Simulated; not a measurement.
# H_i (6-fold void) (0) in a 40-atom cell of KSbO3 (R-3)

One charge state (0) of a hydrogen interstitial in KSbO3 (R-3), run in a cell of 40 host atoms with 1 H put in.

Method: plane-wave PAW DFT, LDA; relaxation and single points of a defect supercell.

## Step 1: Set-up

The cell holds 41 atoms: 8 K, 8 Sb, 24 O and 1 H. Cell: a = 10.721 Å, b = 10.721 Å, c = 6.692 Å, α = 66.4°, β = 66.4°, γ = 60.0°. It derives from KSbO3 (space group R-3). Nearest the centre at fractional (1.000, 0.000, 0.000): H41 at 0.00 Å, O15 at 2.48 Å, O37 at 2.48 Å, O8 at 2.48 Å, O29 at 2.48 Å, O20 at 2.48 Å, O26 at 2.48 Å, Sb33 at 2.91 Å.

As a file:

```xyz
41
Lattice="-5.3606 9.2848 0.0000 -10.7212 0.0000 0.0000 -2.6803 1.5475 5.9333" Properties=species:S:1:pos:R:3 pbc="T T T"
K    -5.3606    3.0949    5.4939
K    -5.3606    3.0949    0.4394
Sb   -8.0409    4.6424    2.9092
Sb   -2.6803    1.5475    3.0241
O    -4.2728    1.2659    1.8280
O    -6.4483    4.9240    4.1053
O    -7.4885    3.0674    1.8280
O    -3.2327    3.1224    4.1053
O    -4.3205    4.9515    1.8280
O    -6.4007    1.2384    4.1053
K   -10.7212    3.0949    5.4939
K   -10.7212    3.0949    0.4394
Sb  -13.4015    4.6424    2.9092
Sb   -8.0409    1.5475    3.0241
O    -9.6334    1.2659    1.8280
O   -11.8089    4.9240    4.1053
O   -12.8490    3.0674    1.8280
O    -8.5933    3.1224    4.1053
O    -9.6810    4.9515    1.8280
O   -11.7613    1.2384    4.1053
K    -8.0409    7.7373    5.4939
K    -8.0409    7.7373    0.4394
Sb  -10.7212    9.2848    2.9092
Sb   -5.3606    6.1899    3.0241
O    -6.9531    5.9083    1.8280
O    -9.1286    9.5664    4.1053
O   -10.1688    7.7098    1.8280
O    -5.9130    7.7648    4.1053
O    -7.0008    9.5939    1.8280
O    -9.0810    5.8808    4.1053
K   -13.4015    7.7373    5.4939
K   -13.4015    7.7373    0.4394
Sb  -16.0818    9.2848    2.9092
Sb  -10.7212    6.1899    3.0241
O   -12.3137    5.9083    1.8280
O   -14.4892    9.5664    4.1053
O   -15.5293    7.7098    1.8280
O   -11.2736    7.7648    4.1053
O   -12.3613    9.5939    1.8280
O   -14.4416    5.8808    4.1053
H    -5.3606    9.2848    0.0000
```

The host's dielectric constants go in as inputs: (3.48, 3.48, 2.84) for the electrons alone, (8.11, 8.11, 5.57) with the ions, computed on the host (DFPT, PBEsol, on the LDA cell), and a cell off the functional's own equilibrium shifts the ionic part.

The cell's shortest repeat is 6.7 Å.

The total moment is held at 1 μB.

## Step 2: Relaxing the atoms, LDA

Random displacements of about 0.05 Å break the site symmetry at the start, so that the relaxation can reach a distorted minimum if there is one. Forces are taken at one point at (¼, ¼, ¼). The electron count is odd, so at least one spin is unpaired; this run locks the moment at 1 μB.

q0_M1.relax/input.yaml reads:

```yaml
crystal:
  lattice:
    - [-2.68029191, 4.64240177, -1.0e-08]
    - [-5.36058382, 0.0, 0.0]
    - [-2.68029191, 1.54746727, 5.93331276]
  atoms:
    - { symbol: K, position: [0.35802102, 0.35802102, 0.92593694] }
    - { symbol: K, position: [0.64197898, 0.64197898, 0.07406306] }
    - { symbol: Sb, position: [0.83656018, 0.83656018, 0.49031946] }
    - { symbol: Sb, position: [0.16343982, 0.16343982, 0.50968054] }
    - { symbol: O, position: [0.16998406, 0.55804556, 0.30808903] }
    - { symbol: O, position: [0.83001594, 0.44195444, 0.69191097] }
    - { symbol: O, position: [0.55804556, 0.96388136, 0.30808903] }
    - { symbol: O, position: [0.44195444, 0.03611864, 0.69191097] }
    - { symbol: O, position: [0.96388136, 0.16998406, 0.30808903] }
    - { symbol: O, position: [0.03611864, 0.83001594, 0.69191097] }
  supercell: [2, 2, 1]
  defects: [{ interstitial: { symbol: H, position: [1.0, 0.0, 0.0] } }]
basis:
  ecutwfc: 420
  xc_grid: 2
hamiltonian:
  xc: lda
  pseudopotentials: { kind: paw, paw: { folder: soft_1 }, xc_functional: pbe }
kpoints:
  mp_grid: { grid: [1, 1, 1], shift: [0.25, 0.25, 0.25] }
magnetization:
  spin_polarized: true
  initial_magnetization: 1
  spin_locking: { lock_magnetization: hard }
scf:
  occupations: { method: fixed }
  max_iter: 60
output:
  forces: true
  charged_corrections: { epsilon: [3.48, 3.48, 2.84], static_epsilon: [8.11, 8.11, 5.57] }
relax:
  f_tol: 0.02
  max_steps: 80
  random_displacement: { amplitude: 0.05, seed: 3667 }
checkpoint:
  write: "../q0_M1.relax.run"
  compress: false
  write_wavefunctions: true
  write_every: 100000
```

Run with:

```
$ dft run input.yaml --threads 4 --pin off --max-ram 15073MiB --backend cpu --events-out ev --progress --plain --runs-dir out
```

Numbers of over 12 decimals in the logs are rounded to 6 here.

What it wrote:

```text
[... repeated set-up lines and file paths are left out, and long positions are rounded to six places ...]
Engine: dft, x86_64-unknown-linux-gnu
Pseudopotentials: kind: paw
Pseudopotential: K, paw, valence charge 9, recommended cutoff 420 eV (normal), soft_1/K.paw
Pseudopotential: Sb, paw, valence charge 15, recommended cutoff 420 eV (normal), soft_1/Sb.paw
Pseudopotential: O, paw, valence charge 6, recommended cutoff 420 eV (normal), soft_1/O.paw
Pseudopotential: H, paw, valence charge 1, recommended cutoff 420 eV (normal), soft_1/H.paw
Functional definition: SPW92
  exchange = slater_x
  correlation = pw_c
Crystal: 41 atoms, lattice volume = 590.625 Å³
Basis set: ecut = 420 eV, 11471 PW (Γ), exchange–correlation on 144×144×90 points (8 copies of the dense FFT grid, shifted against one another)
Bands: 210, of which v1, the nominal top of the filled ones, is band 169 counted from 1 (168 counted from 0)
Symmetry: 1 space group operations
k-points: 1
Non-local potential: K, projectors of the file, l = 0: 3, l = 1: 2, l = 2: 2
Non-local potential: Sb, projectors of the file, l = 0: 2, l = 1: 2, l = 2: 2, l = 3: 1
Non-local potential: O, projectors of the file, l = 0: 2, l = 1: 2, l = 2: 1
Non-local potential: H, projectors of the file, l = 0: 2, l = 1: 1
PAW form: soft (Blöchl's): semilocal exchange-correlation on the pseudo side does not see the compensation charge
PAW frozen core: K, regenerated for the run's functional, and the local potential with it (the file was generated under x = pbe(κ = 0.804, μ = 0.219515), c = pbe(β = 0.066725))
PAW frozen core: Sb, regenerated for the run's functional, and the local potential with it (the file was generated under x = pbe(κ = 0.804, μ = 0.219515), c = pbe(β = 0.066725))
PAW frozen core: O, regenerated for the run's functional, and the local potential with it (the file was generated under x = pbe(κ = 0.804, μ = 0.219515), c = pbe(β = 0.066725))
PAW one-centre angular grid: K, 110 points (default); XC on 64 Gauss nodes
PAW one-centre angular grid: Sb, 590 points (default); XC on 64 Gauss nodes
PAW one-centre angular grid: O, 110 points (default); XC on 64 Gauss nodes
PAW one-centre angular grid: H, 110 points (default); XC on 64 Gauss nodes
Initial density: superposition of atomic densities (chi_scale 0.1, normalization cell, long waves kept (reshape's long-wave potential 0.12 eV rms))
Starting moments: Σ|m| = 1 μB on 41 of 41 sites
Initial wavefunctions: pseudopotential atomic-orbital guess
Functional: x = slater, c = lda
SCF iter   1: F=—  HF=-76019.541607 eV  |F-HF|=—  |Δ(HF+E_count)|=         —  Δρ=3.30e-2 (↑3.24e-2 ↓3.30e-2)  dr2=4.69e1  dr2_m=2.13e-1  M=1.000 μB ∫|m|=1.043 μB  β_m=0.30  ethr=3.10e-3  ⟨swp⟩=5.0  Hψ=1540  notcnv=0  defer=76
preconditioner: auto → Resta (q_TF=auto, 2.485 Å⁻¹)  ε∞=3.8  [insulator: Δε(μ)=1.231 eV  Ē_g=14.292 eV  n_scr=150 (ndim 8)  ℏωp=23.7 eV  f_vac=0.036  ε∞_Penn≈3.8]
spin=Collinear: Resta preconditioning applied to the charge; magnetization (m = ρ↑ − ρ↓) channel mixes plain (no charge-response kernel on spin).
SCF iter   2: F=—  HF=-76010.756424 eV  |F-HF|=—  |Δ(HF+E_count)|=    8.79e0  Δρ=2.30e-2 (↑2.25e-2 ↓2.30e-2)  dr2=2.29e1  dr2_m=1.42e-1  M=1.000 μB ∫|m|=1.035 μB  β_m=0.63  ethr=3.10e-3  ⟨swp⟩=3.0  Hψ=749  notcnv=0  defer=78
SCF iter   3: F=—  HF=-76002.393992 eV  |F-HF|=—  |Δ(HF+E_count)|=    8.36e0  Δρ=4.78e-3 (↑4.78e-3 ↓4.67e-3)  dr2=7.58e-1  dr2_m=4.90e-3  M=1.000 μB ∫|m|=1.032 μB  β_m=0.78  ethr=3.10e-3  ⟨swp⟩=4.0  Hψ=626  notcnv=0  defer=77
SCF iter   4: F=—  HF=-76002.247790 eV  |F-HF|=—  |Δ(HF+E_count)|=   1.46e-1  Δρ=4.95e-3 (↑4.71e-3 ↓4.95e-3)  dr2=4.69e-1  dr2_m=4.18e-4  M=1.000 μB ∫|m|=1.029 μB  β_m=0.65  ethr=2.25e-4  ⟨swp⟩=3.0  Hψ=700  notcnv=0  defer=79
SCF iter   5: F=—  HF=-76002.152493 eV  |F-HF|=—  |Δ(HF+E_count)|=   9.53e-2  Δρ=1.10e-3 (↑1.10e-3 ↓1.07e-3)  dr2=2.84e-2  dr2_m=5.23e-5  M=1.000 μB ∫|m|=1.028 μB  β_m=0.74  ethr=1.39e-4  ⟨swp⟩=3.0  Hψ=591  notcnv=0  defer=79
SCF iter   6: F=—  HF=-76002.150714 eV  |F-HF|=—  |Δ(HF+E_count)|=   1.78e-3  Δρ=5.73e-4 (↑5.72e-4 ↓5.73e-4)  dr2=7.25e-3  dr2_m=2.05e-6  M=1.000 μB ∫|m|=1.026 μB  β_m=0.68  ethr=8.43e-6  ⟨swp⟩=3.0  Hψ=603  notcnv=0  defer=79
SCF iter   7: F=—  HF=-76002.150473 eV  |F-HF|=—  |Δ(HF+E_count)|=   2.41e-4  Δρ=2.34e-4 (↑2.32e-4 ↓2.34e-4)  dr2=1.30e-3  dr2_m=7.31e-7  M=1.000 μB ∫|m|=1.026 μB  β_m=0.66  ethr=2.15e-6  ⟨swp⟩=2.5  Hψ=655  notcnv=0  defer=79
SCF iter   8: F=—  HF=-76002.150492 eV  |F-HF|=—  |Δ(HF+E_count)|=   1.93e-5  Δρ=7.15e-5 (↑7.15e-5 ↓7.11e-5)  dr2=1.54e-4  dr2_m=3.57e-7  M=1.000 μB ∫|m|=1.026 μB  β_m=0.75  ethr=3.84e-7  ⟨swp⟩=2.0  Hψ=478  notcnv=0  defer=79
SCF iter   9: F=—  HF=-76002.150558 eV  |F-HF|=—  |Δ(HF+E_count)|=   6.58e-5  Δρ=6.11e-5 (↑5.91e-5 ↓6.11e-5)  dr2=7.73e-5  dr2_m=1.22e-7  M=1.000 μB ∫|m|=1.026 μB  β_m=0.66  ethr=4.58e-8  ⟨swp⟩=2.0  Hψ=595  notcnv=0  defer=79
SCF iter  10: F=-76002.150559 eV  HF=-76002.150559 eV  |F-HF|=2.09e-7  |Δ(HF+E_count)|=   9.19e-7  Δρ=1.36e-5 (↑1.35e-5 ↓1.36e-5)  dr2=4.52e-6  dr2_m=1.12e-8  M=1.000 μB ∫|m|=1.026 μB  ethr=2.97e-9  ⟨swp⟩=3.0  Hψ=1264  notcnv=0
SCF 1 converged in 10 iterations: F = -76002.150559 eV  dr2 = 4.52e-6
  greatest PAW one-centre occupation: 0.999 electrons in one spin orbital (limit 2), on the Sb atom at site 33 (counted from 0), in its partial waves of l = 2
relax step   1: F+E_penalty+E_count = -76002.15055910 eV  Δ(F+E_penalty+E_count) = +0.000e0 eV  max|allowed force component| = 2.935e0 eV/Å  Δτ_max = 0.0000 Å  (10 SCF iters, dr2 threshold 1.00e-5 eV, accepted)
[... the SCF cycles and remarks between the steps are left out from here to the last step ...]
relax step   2: F+E_penalty+E_count = -76002.62701278 eV  Δ(F+E_penalty+E_count) = -4.765e-1 eV  max|allowed force component| = 1.015e0 eV/Å  Δτ_max = 0.1350 Å  (7 SCF iters, dr2 threshold 1.00e-4 eV, accepted)
relax step   3: F+E_penalty+E_count = -76002.85168433 eV  Δ(F+E_penalty+E_count) = -2.247e-1 eV  max|allowed force component| = 1.158e-1 eV/Å  Δτ_max = 0.1563 Å  (7 SCF iters, dr2 threshold 6.44e-5 eV, accepted)
relax step   4: F+E_penalty+E_count = -76002.85039058 eV  Δ(F+E_penalty+E_count) = +1.294e-3 eV  max|allowed force component| = 1.827e-1 eV/Å  Δτ_max = 0.1573 Å  (9 SCF iters, dr2 threshold 8.38e-7 eV, rejected (line search))
relax step   5: F+E_penalty+E_count = -76002.86158345 eV  Δ(F+E_penalty+E_count) = -9.899e-3 eV  max|allowed force component| = 4.044e-2 eV/Å  Δτ_max = 0.0787 Å  (9 SCF iters, accepted)
relax step   6: F+E_penalty+E_count = -76002.86399597 eV  Δ(F+E_penalty+E_count) = -2.413e-3 eV  max|allowed force component| = 1.314e-2 eV/Å  Δτ_max = 0.0811 Å  (9 SCF iters, accepted)
SCF iter   1: F=—  HF=-76002.862318 eV  |F-HF|=—  |Δ(HF+E_count)|=         —  Δρ=4.09e-4 (↑4.09e-4 ↓3.84e-4)  dr2=3.86e-4  dr2_m=7.65e-4  M=1.000 μB ∫|m|=1.025 μB  β_m=0.30  ethr=1.21e-6  ⟨swp⟩=4.0  Hψ=831  notcnv=0  defer=79
SCF iter   2: F=—  HF=-76002.863081 eV  |F-HF|=—  |Δ(HF+E_count)|=   7.63e-4  Δρ=2.96e-4 (↑2.96e-4 ↓2.66e-4)  dr2=1.37e-4  dr2_m=3.97e-4  M=1.000 μB ∫|m|=1.025 μB  β_m=0.62  ethr=1.14e-7  ⟨swp⟩=2.0  Hψ=615  notcnv=0  defer=67
SCF iter   3: F=—  HF=-76002.863882 eV  |F-HF|=—  |Δ(HF+E_count)|=   8.01e-4  Δρ=7.31e-5 (↑7.31e-5 ↓6.53e-5)  dr2=7.52e-5  dr2_m=5.85e-6  M=1.000 μB ∫|m|=1.025 μB  β_m=0.54  ethr=4.06e-8  ⟨swp⟩=2.5  Hψ=592  notcnv=0  defer=67
SCF iter   4: F=—  HF=-76002.864218 eV  |F-HF|=—  |Δ(HF+E_count)|=   3.36e-4  Δρ=1.73e-5 (↑1.73e-5 ↓1.07e-5)  dr2=3.96e-6  dr2_m=2.28e-7  M=1.000 μB ∫|m|=1.025 μB  β_m=0.62  ethr=2.23e-8  ⟨swp⟩=2.0  Hψ=587  notcnv=0  defer=66
SCF iter   5: F=—  HF=-76002.864217 eV  |F-HF|=—  |Δ(HF+E_count)|=   5.28e-7  Δρ=7.19e-6 (↑7.08e-6 ↓7.19e-6)  dr2=1.10e-6  dr2_m=1.06e-8  M=1.000 μB ∫|m|=1.025 μB  β_m=0.61  ethr=1.18e-9  ⟨swp⟩=2.0  Hψ=595  notcnv=0  defer=66
SCF iter   6: F=—  HF=-76002.864217 eV  |F-HF|=—  |Δ(HF+E_count)|=   1.60e-7  Δρ=3.13e-6 (↑2.54e-6 ↓3.13e-6)  dr2=1.82e-7  dr2_m=6.21e-9  M=1.000 μB ∫|m|=1.025 μB  β_m=0.64  ethr=3.25e-10  ⟨swp⟩=2.0  Hψ=591  notcnv=0  defer=66
SCF iter   7: F=-76002.864217 eV  HF=-76002.864217 eV  |F-HF|=5.03e-9  |Δ(HF+E_count)|=   1.59e-9  Δρ=1.04e-6 (↑8.79e-7 ↓1.04e-6)  dr2=2.13e-8  dr2_m=7.79e-10  M=1.000 μB ∫|m|=1.025 μB  ethr=2.97e-11  ⟨swp⟩=3.5  Hψ=1007  notcnv=0
SCF 7 converged in 7 iterations: F = -76002.864217 eV  dr2 = 2.13e-8
relax step   7: F+E_penalty+E_count = -76002.86421733 eV  Δ(F+E_penalty+E_count) = -2.214e-4 eV  max|allowed force component| = 5.004e-3 eV/Å  Δτ_max = 0.0220 Å  (7 SCF iters, accepted)
NSCF: frozen V_eff on 1 k-points
the band table was solved once a step of the walk had ended and its energy, with any forces and stress, was formed, with the checks that follow a solve (1953 applications of the Hamiltonian). They found nothing against the state; [...]
SCF converged after 7 iterations
Stability checked in part: among states of this total moment the steps that led to this state did not find it unstable. No probe was made; neither looks for a lower state of another moment (fixed_total_moment; see scf.lower_state_search)
Magnetization: 1.0000 μB (169.0000 up, 168.0000 down)
Absolute magnetization: 1.0256 μB (∫|ρ↑−ρ↓|, with the PAW one-centre terms)
Spin contamination: 0.0024 ħ² per cell (⟨S²⟩ above its minimum at these occupations)
Per-site moments (μB) at R_I (Å): [(0.000409441, 1.046941), (0.000192268, 1.046622), (5.0973091483900975e-5, 0.820018), [... 38 left out ...]
Free energy (F): -76002.864217 eV
Harris-Foulkes:  -76002.864217 eV  (|F-HF|=5.03e-9)
Internal energy: -76002.864217 eV  (E = F + TS)
E sigma→0 (E₀):  -76002.864217 eV
Fermi energy:    6.826200 (↑ 6.826200, ↓ 5.565206) eV
--- Per-component energies (eV) ---
  E_band       = -2333.273091
  E_kinetic    = 7430.630904
  E_local      = -29720.238273  (includes V_loc(G=0)·N_el)
  E_nonlocal   = 4621.882650
  E_hartree    = 11911.852159
  E_xc         = -3551.143476
  E_vxc        = -4229.167581  (∫ρ·V_xc dr)
  E_paw        = -44796.057961  (= ΣΔE_a)
  E_vpaw       = -4260.103422  (= ΣTr[D̂ρ^β])
  E_aug_tail   = 0.019057  (compensation charges beyond the density's cutoff)
  E_ewald      = -21908.665880
  E_core_change = 8.856603  (= ΣΔE_core)
  E_smearing   = -0.000000  (= −TS)
  E_closure    = 0.000000  (closes the sum)
  Σ components = -76002.864217   (vs F -76002.864217, Δ=0.00e0)
--- Forces (eV/Å), atoms counted from 1 ---
  atom   1  K     -0.00034437    -0.00087091    -0.00074750
  atom   2  K     -0.00023081    -0.00035425     0.00045218
  [... 1 atom left out ...]
  atom   4  Sb    -0.00036768    -0.00500488     0.00302071
  [... 3 atoms left out ...]
  atom   8  O      0.00025463    -0.00221363     0.00285037
  [... 6 atoms left out ...]
  atom  15  O     -0.00256690    -0.00086192     0.00213239
  [... 4 atoms left out ...]
  atom  20  O     -0.00183770     0.00084720    -0.00020896
  [... 5 atoms left out ...]
  atom  26  O      0.00041638     0.00122101    -0.00109835
  [... 2 atoms left out ...]
  atom  29  O      0.00161697    -0.00204693     0.00110614
  [... 2 atoms left out ...]
  atom  32  K     -0.00030870     0.00024882    -0.00038816
  atom  33  Sb     0.00152357     0.00488787    -0.00390722
  [... 3 atoms left out ...]
  atom  37  O     -0.00097115     0.00241287    -0.00346298
  [... 3 atoms left out ...]
  atom  41  H     -0.00076876     0.00181266     0.00036697
  max |Σ_I F_I| component: 6.75e-5 eV/Å
--- Band table (eV) ---
  k-point 0 ↑: bands = ["-22.1331", "-22.1312", "-22.1127", "-22.0961", [... 202 left out ...] "15.5001", "15.5715", "15.7163", "15.7358"]
  k-point 0 ↓: bands = ["-22.1317", "-22.1301", "-22.1116", "-22.0950", [... 202 left out ...] "15.5154", "15.5952", "15.7255", "15.7884"]
--- Relaxed structure (7 steps of the walk, 6 accepted, 0 SCFs on fresh bases) ---
  F+E_penalty+E_count = -76002.86421733 eV   max|allowed force component| = 5.004e-3 eV/Å
  atoms:
    - { symbol: K, position: [0.179848, 0.178828, 0.926507] }
    - { symbol: K, position: [0.322163, 0.321303, 0.074291] }
    [... 1 atom left out ...]
    - { symbol: Sb, position: [0.082935, 0.081888, 0.509869] }
    [... 3 atoms left out ...]
    - { symbol: O, position: [0.222562, 0.018794, 0.690925] }
    [... 6 atoms left out ...]
    - { symbol: O, position: [0.086837, 0.778287, 0.308925] }
    [... 4 atoms left out ...]
    - { symbol: O, position: [0.020479, 0.914047, 0.690524] }
    [... 5 atoms left out ...]
    - { symbol: O, position: [0.915454, 0.221637, 0.690905] }
    [... 2 atoms left out ...]
    - { symbol: O, position: [0.982000, 0.085805, 0.309314] }
    [... 2 atoms left out ...]
    - { symbol: K, position: [0.822600, 0.821047, 0.073470] }
    - { symbol: Sb, position: [0.919445, 0.918033, 0.490046] }
    [... 3 atoms left out ...]
    - { symbol: O, position: [0.779727, 0.981157, 0.309101] }
    [... 3 atoms left out ...]
    - { symbol: H, position: [0.000144, 0.000148, -0.000143] }
```

It took 49 s on 4 threads of Intel Xeon Platinum 8488C (Sapphire Rapids), shared host; peak memory 1.6 GiB; 3 min of CPU time.

Relaxation path:

```
step  energy less that of the first step (eV)  largest force component (eV/Å)
   1                                   0.0000                          2.9354
   2                                  -0.4765                          1.0155
   3                                  -0.7011                          0.1158
   4                                  -0.6998                          0.1827
   5                                  -0.7110                          0.0404
   6                                  -0.7134                          0.0131
   7                                  -0.7137                          0.0050
```

Relaxation step 4 was tried and not accepted.

The atoms that moved most (Å, from the sites as typed, ahead of the random displacement, the mean shift of all atoms taken out):

```
atom      dx      dy      dz  length
 O20   0.007   0.010  -0.008   0.014
 O29  -0.006  -0.008   0.007   0.013
 H41   0.004  -0.010  -0.001   0.010
 O37   0.008  -0.003   0.006   0.010
 O26  -0.001  -0.008  -0.006   0.010
  O8  -0.008   0.002  -0.006   0.010
 O15   0.002   0.008   0.005   0.009
 O27  -0.003  -0.003  -0.006   0.007
```

The largest force component ends at 0.0050 eV/Å, within the tolerance of 0.02 eV/Å. The energy fell by 0.71 eV, counted from the randomly displaced start.

Neighbours of H41 at the end:

```
atom  distance (Å)
 O37         2.477
 O20         2.480
 O26         2.480
 O15         2.488
 O29         2.488
  O8         2.489
 Sb4         2.907
Sb33         2.908
```

[end of part 1 of 2]

[Logs are printed without paths, hosts, clocks, repeated set-up lines and the standing remarks that a program may print on its own settings, such as how far it seeks lower states.]

[Hosts, paths, dates, database ids (printed as entryN), source tags and the programs' standing remarks are cut or masked in the printed files.]

[A defect's name tells the site on which it was built; relaxed atoms can leave that site.]

[For some hosts the program warned that the k-mesh of the response run may be too coarse for force constants and the static dielectric constant; such warnings are not shown here.]
